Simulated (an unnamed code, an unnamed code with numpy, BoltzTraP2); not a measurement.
# BAs: hole mobility, acoustic against temperature, fitted and tested on a withheld row

System: BAs, 1 B and 1 As in the cell, space group F-43m. Cell as run: a = 3.401, b = 3.401, c = 3.401 Å, angles 60.0, 60.0, 60.0°, 2 atoms. From the study “What limits the mobility in BAs”.

Method: DFT PBE, scalar-relativistic, plane waves, PAW (unnamed code). Settings shared by all rows: cutoff 420 eV. The relaxation-time mobilities include in-scattering, computed again from the inputs after a first pass without it. Two models stand side by side: the polaron model dresses the carrier and counts polar modes alone, while the relaxation-time model keeps the bare mass and adds acoustic and impurity scattering, so their mobilities need not agree. Hellwarth's formula also reads low where kT is well under the phonon energy, by about 3kT/2ħω. These are closed-form models on parabolic, isotropic bands, good for trends.

Models at n = N_ionised = 1e16 cm^-3; no intervalley or optical deformation scattering.

Results; the value marked ? is withheld:

```csv
temperature (K),"hole mobility, acoustic (cm²/Vs)"
100,28100
150,15300
200,9950
300,5420
400,?
500,2520
700,1520
```

Q: What hole mobility, acoustic should the row at temperature = 400 K hold? Fit a suitable law to the other rows.

**Law.** Phonon-limited mobilities often follow a power of the temperature over a limited range, a straight line of ln μ against ln T. Only rows from 200 K up are used. In symbols, ln μ = c0 + c1 ln T, with hole mobility, acoustic in cm²/Vs.

**Fit.** Least squares on 4 rows: the means are 5.94195 for ln T and 8.24043 for ln μ; the sums about the means are Sxx = 0.916402 and Sxy = -1.37425. So c1 = Sxy/Sxx = -1.4996 and c0 = 8.24043 − c1 × 5.94195 = 17.151.

```csv
temperature (K),ln T,ln μ,computed,fit,computed − fit
200,5.2983,9.2053,9950,9953.4,-3.4
300,5.7038,8.5979,5420,5418.5,1.5
500,6.2146,7.8320,2520,2518.9,1.1
700,6.5511,7.3265,1520,1520.8,-0.8
```

The exponent is c1 = -1.5, so μ goes as T^-1.5 over this range. This recovers the T^(−3/2) law that the deformation-potential formula has built in.

**Prediction.** At temperature = 400 K, ln T = 5.9915, the fit gives ln μ = 8.1661, so the law predicts 3519.8 cm²/Vs. The computed value is 3520 cm²/Vs, within one unit of its last digit of the prediction. The row lies between fitted rows, so this is an interpolation.

Measured cost of this study's runs, whether or not they are used above (BAs, 2 atoms), all on 2 threads of AMD EPYC 9R45 (Zen 5), shared host:

| program | run | level | k-mesh | cutoff | dense mesh | runs | wall time |
| --- | --- | --- | --- | --- | --- | --- | --- |
| unnamed code | SCF | PBE | 6×6×6 | 420 eV | – | 1 | 0.22 s |
| unnamed code | cell relaxation | PBE | 10×10×10 | 420 eV | – | 2 | 1.6 to 1.8 s each |
| unnamed code | SCF, dense-mesh levels and bands, from a saved state | PBE | 10×10×10 | 420 eV | 24×24×24 | 1 | 2.2 s |
| unnamed code | SCF and states at listed k-points, from a saved state | PBE | 10×10×10 | 420 eV | – | 3 | 0.54 to 0.83 s each |
| BoltzTraP2 | BoltzTraP2 interpolation and integration | PBE | – | – | 24×24×24 | 1 | 7.9 s |
| unnamed code | SCF and states at listed k-points | PBE | 8×8×8 | 420 eV | – | 4 | 0.4 to 0.61 s each |
| unnamed code | relaxation of atoms and states at listed k-points | PBE | 8×8×8 | 420 eV | – | 2 | 1.5 s each |
| unnamed code | DFPT phonons | PBE | 10×10×10 | 420 eV | – | 1 | 10 s |
| unnamed code | SCF | PBE, spin-orbit | 10×10×10 | 420 eV | – | 1 | 1.3 s |
| unnamed code | SCF, dense-mesh levels and bands, from a saved state | PBE, spin-orbit | 10×10×10 | 420 eV | 20×20×20 | 1 | 7.1 s |
| unnamed code | SCF and states at listed k-points, from a saved state | PBE, spin-orbit | 10×10×10 | 420 eV | – | 2 | 1.9 to 3.4 s each |
| BoltzTraP2 | BoltzTraP2 interpolation and integration | PBE, spin-orbit | – | – | 20×20×20 | 1 | 6.3 s |

[Launcher and loader lines and one remark on files are left out of these logs.]

[Logs are printed without paths, hosts, clocks, repeated set-up lines and the standing remarks that a program may print on its own settings, such as how far it seeks lower states.]

[Hosts, paths, dates, database ids (printed as entryN), source tags and the programs' standing remarks are cut or masked in the printed files.]
